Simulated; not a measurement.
# Ca (Fm-3m): ballistic conductance, part 3 of 3

Wanted: the ballistic conductance of Ca (Fm-3m) along low-index directions, as a figure of merit for narrow wires.

unnamed code; plane-wave DFT, PBE, PAW files; ballistic transport by layer matching (Landauer), zero bias.

So far. Step 5 (Current along the normal of (111)): The ballistic conductance of the lead is 5.8e14 S/m², 0.39 % under the 5.8e14 S/m² of the last finished run, within the error estimates, leads' steps apart, of 7.8 and 3 %.

## (8) Transmission mesh of span 40 Å

This rung of the mesh ladder takes 14×14 points.

input.yaml reads:

```yaml
crystal:
  lattice:
    - [3.951595536, 0.0, 0.0]
    - [-1.975797768, 3.4221821196, 0.0]
    - [1.975797768, -1.1407273732, 3.2264642443]
  atoms:
    - { symbol: Ca, position: [0.0, 0.0, 0.0] }
hamiltonian:
  xc: pbe
scf:
  occupations: { method: fermi_dirac, width: 0.05 }
kpoints:
  mp_grid: { grid: [12, 12, 12] }
output:
  transmission:
    leads: [[0, 0]]
    kmesh: [14, 14]
    e_range: [-0.27, 0.27]
    de: 0.036
```

Run with:

```console
$ dft run input.yaml --threads 4 --pin off --max-ram 15360MiB --backend cpu --events-out ev --progress --plain --runs-dir out
```

Numbers of over 12 decimals in the logs are rounded to 6 here.

The program printed:

```text
[...]
Crystal: 1 atoms, lattice volume = 43.632 Å³
Basis set: ecut = 420 eV, 869 PW (Γ)
Bands: 9, of which v1, the nominal top of the filled ones, is band 5 counted from 1 (4 counted from 0)
Symmetry: 48 space group operations
[...]
k-points: 72 of 1728
[...]
SCF iter   1: F=—  HF=-1816.861868 eV  |F-HF|=—  |Δ(HF+E_count)|=         —  Δρ=7.59e-4  dr2=3.21e-4  ethr=1.77e-3  ⟨swp⟩=5.9  Hψ=5348  notcnv=0
[...]
SCF iter   6: F=-1816.862000 eV  HF=-1816.862000 eV  |F-HF|=1.44e-8  |Δ(HF+E_count)|=   7.13e-8  Δρ=4.79e-6  dr2=1.97e-8  ethr=1.00e-9  ⟨swp⟩=2.8  Hψ=2567  notcnv=0
SCF 1 converged in 6 iterations: F = -1816.862000 eV  dr2 = 1.97e-8
[...]
transmission: 12 of 96 steps passed
transmission: 20 of 96 steps passed
[...]
transmission: 96 of 96 steps passed
SCF converged after 6 iterations
Free energy (F): -1816.862000 eV
[...]
Internal energy: -1816.849810 eV  (E = F + TS)
E sigma→0 (E₀):  -1816.855905 eV
Entropy (-TS):   -0.012190 eV (-12.190 meV/atom)
Fermi energy:    4.714171 eV
[...]
--- Band table (eV; the first three rows and the last of 72) ---
[...]
--- Transmission ---
  basis      : 121 plane waves across, 4 finite elements along
  points     : 24, standing for a mesh of 14 x 14
[...]
crystal 0  : Ca1, at the sites [0, 0], period 3.2265 Å: whole cells are its period
[...]
filled         : 4.3 meV over the level at which it is neutral
    channels       : 1.000000e0 a spin
[...]
slowest decay  : 0.0092 /Å at (0.2857, 0.0000)
```

The job ended after 15 s (4 threads of Arm Neoverse V1, shared host; peak memory 0.35 GiB; 49 s of CPU time).

The run finished with changed settings (output.transmission.kmesh = [14, 14]); it serves as a test.

## (9) Transmission mesh of span 130 Å: output.transmission.kmesh = [42, 42]

This rung of the mesh ladder takes 42×42 points.

Edit input.yaml of step 8 so:

```diff
@@ -16,3 +16,3 @@
     leads: [[0, 0]]
-    kmesh: [14, 14]
+    kmesh: [42, 42]
     e_range: [-0.27, 0.27]
```

The program printed:

```text
[...]
Crystal: 1 atoms, lattice volume = 43.632 Å³
Basis set: ecut = 420 eV, 869 PW (Γ)
Bands: 9, of which v1, the nominal top of the filled ones, is band 5 counted from 1 (4 counted from 0)
Symmetry: 48 space group operations
[...]
k-points: 72 of 1728
[...]
SCF iter   1: F=—  HF=-1816.861868 eV  |F-HF|=—  |Δ(HF+E_count)|=         —  Δρ=7.59e-4  dr2=3.21e-4  ethr=1.77e-3  ⟨swp⟩=5.9  Hψ=5348  notcnv=0
[...]
SCF iter   6: F=-1816.862000 eV  HF=-1816.862000 eV  |F-HF|=1.44e-8  |Δ(HF+E_count)|=   7.13e-8  Δρ=4.79e-6  dr2=1.97e-8  ethr=1.00e-9  ⟨swp⟩=2.8  Hψ=2567  notcnv=0
SCF 1 converged in 6 iterations: F = -1816.862000 eV  dr2 = 1.97e-8
[...]
transmission: 68 of 676 steps passed
transmission: 136 of 676 steps passed
[...]
transmission: 676 of 676 steps passed
SCF converged after 6 iterations
Free energy (F): -1816.862000 eV
[...]
Internal energy: -1816.849810 eV  (E = F + TS)
E sigma→0 (E₀):  -1816.855905 eV
Entropy (-TS):   -0.012190 eV (-12.190 meV/atom)
Fermi energy:    4.714171 eV
[...]
--- Band table (eV; the first three rows and the last of 72) ---
[...]
--- Transmission ---
  basis      : 121 plane waves across, 4 finite elements along
  points     : 169, standing for a mesh of 42 x 42
[...]
crystal 0  : Ca1, at the sites [0, 0], period 3.2265 Å: whole cells are its period
[...]
filled         : 1.0 meV over the level at which it is neutral
    channels       : 1.005669e0 a spin
[...]
slowest decay  : 0.0019 /Å at (0.2619, 0.0714)
```

Elapsed: 1.7 min, on 4 threads; peak memory 0.38 GiB.

This step gave:

```yaml
ballistic_conductance_of_the_lead: 5.83e14 S/m²
estimated_errors_of_the_lead_s_conductance: 0, 1, 0.1 % (band edges, k-mesh, distance from neutral)
lead_conductance_per_cell: 1.017 G₀
```

Per spin. The open channels, zone mean, lead by energy, zero at the Fermi level:

| energy (eV) | open channels, zone mean, lead |
| --- | --- |
| -0.270 | 0.769 |
| -0.234 | 0.731 |
| -0.198 | 0.694 |
| -0.162 | 0.791 |
| -0.126 | 0.876 |
| -0.090 | 0.958 |
| -0.054 | 1.04 |
| -0.018 | 1.07 |
| 0.018 | 1.01 |
| 0.054 | 0.944 |
| 0.090 | 0.832 |
| 0.126 | 0.805 |
| 0.162 | 0.778 |
| 0.198 | 0.781 |
| 0.234 | 0.798 |
| 0.270 | 0.853 |

Open channels over k1 and k2. At -0.0180 eV from the Fermi level (the log's summary may quote the solved energy on the other side of it).

Ten even steps from '0' (0.59) to '9' (2.37), each cell a mean:
```
222222222222222222223522262222
222222222222222222222464474222
222222222222222222222377977432
222222222021222222223566998755
222222102121220112222222678722
222222122222222112222222277652
222221122222222222112222263234
222222122222222222222122222222
222221122222222222221122222222
222222222222222222222222222222
222222012222222222222210222222
222222202222222222222221122222
222222222222222222222222222222
222222222022222222222222022222
232223222221222222222222022222
246366222221222222222222122222
224776222222220112222220122222
234989833322222112111121222222
246779877522222222222222222222
222368875222222222222222222222
222246225422222222222222222222
222224222422222222222222222222
```
Columns: k1 (b1) from -0.5 to 0.476; rows upwards: k2 (b2) from -0.5 to 0.476.

K parallel (0, 0); listed up to 1.5 Å⁻¹. Im kz of the slowest decaying states against energy, zero at the Fermi level:

| energy (eV) | decay 1 (Å⁻¹) | decay 2 (Å⁻¹) | decay 3 (Å⁻¹) | decay 4 (Å⁻¹) |
| --- | --- | --- | --- | --- |
| -0.270 | 0.0496 | 0.865 | 0.896 | 0.989 |
| -0.234 | 0.0387 | 0.859 | 0.891 | 0.983 |
| -0.198 | 0.0204 | 0.853 | 0.886 | 0.977 |
| -0.162 | 0.846 | 0.880 | 0.972 | 1.18 |
| -0.126 | 0.840 | 0.875 | 0.966 | 1.18 |
| -0.090 | 0.834 | 0.870 | 0.959 | 1.18 |
| -0.054 | 0.828 | 0.864 | 0.953 | 1.17 |
| -0.018 | 0.822 | 0.859 | 0.947 | 1.17 |
| 0.018 | 0.815 | 0.853 | 0.941 | 1.17 |
| 0.054 | 0.809 | 0.847 | 0.935 | 1.17 |
| 0.090 | 0.803 | 0.842 | 0.928 | 1.16 |
| 0.126 | 0.797 | 0.836 | 0.922 | 1.16 |
| 0.162 | 0.790 | 0.830 | 0.915 | 1.16 |
| 0.198 | 0.784 | 0.825 | 0.909 | 1.16 |
| 0.234 | 0.778 | 0.819 | 0.902 | 1.16 |
| 0.270 | 0.772 | 0.813 | 0.895 | 1.15 |

## (10) Conductance against the mesh

This step: plane-wave DFT, PBE, PAW files; ballistic transport by layer matching (Landauer), zero bias; conductance against the mesh across the current.

The ballistic conductance of the lead by span of the mesh:

```
span of the mesh (Å)  ballistic conductance of the lead (S/m²)
                20.0                                    6.0e14
                40.0                                    5.8e14
                70.0                                    5.8e14
               130.0                                    5.8e14
```

## (11) What came out

| Item | Value |
| --- | --- |
| Sharvin conductance along the normal of (100) | 6.4e14 S/m² |
| Sharvin conductance along the normal of (110) | 5.8e14 S/m² |
| Sharvin conductance along the normal of (111) | 5.8e14 S/m² |
| DOS at the Fermi level per atom | 1.51 states/eV an atom |
| r.m.s. Fermi speed | 4.5e5 m/s |
| resistivity × relaxation time | 2.6e-21 Ω m s |

In words: Ca (Fm-3m) conducts ballistically at 0.58 to 0.64×10¹⁵ S/m², below copper's free-electron value, G0 k_F²/4π = 1.14×10¹⁵ S/m² for k_F = 1.36 Å⁻¹. The mean over these directions is 0.60×10¹⁵ S/m²; for a spherical Fermi surface 3/(4 G/A) would give ρλ = 12×10⁻¹⁶ Ω m², and narrow wires want a small ρλ. The best direction conducts 9.5 % more than the worst; with an error estimate of up to 7.8 % on each value, that isn't resolved. With the measured resistivity, 3.45 µΩ cm at 300 K (CRC Handbook of Chemistry and Physics, 84th ed., 2003, Electrical Resistivity of Pure Metals), ρτ gives a relaxation time of 76 fs and a mean free path near 35 nm. A ballistic conductance counts channels; it says nothing of how often electrons scatter.

[Logs are printed without paths, hosts, clocks, repeated set-up lines and the standing remarks that a program may print on its own settings, such as how far it seeks lower states.]

[Hosts, paths, dates, database ids (printed as entryN), source tags and the programs' standing remarks are cut or masked in the printed files.]
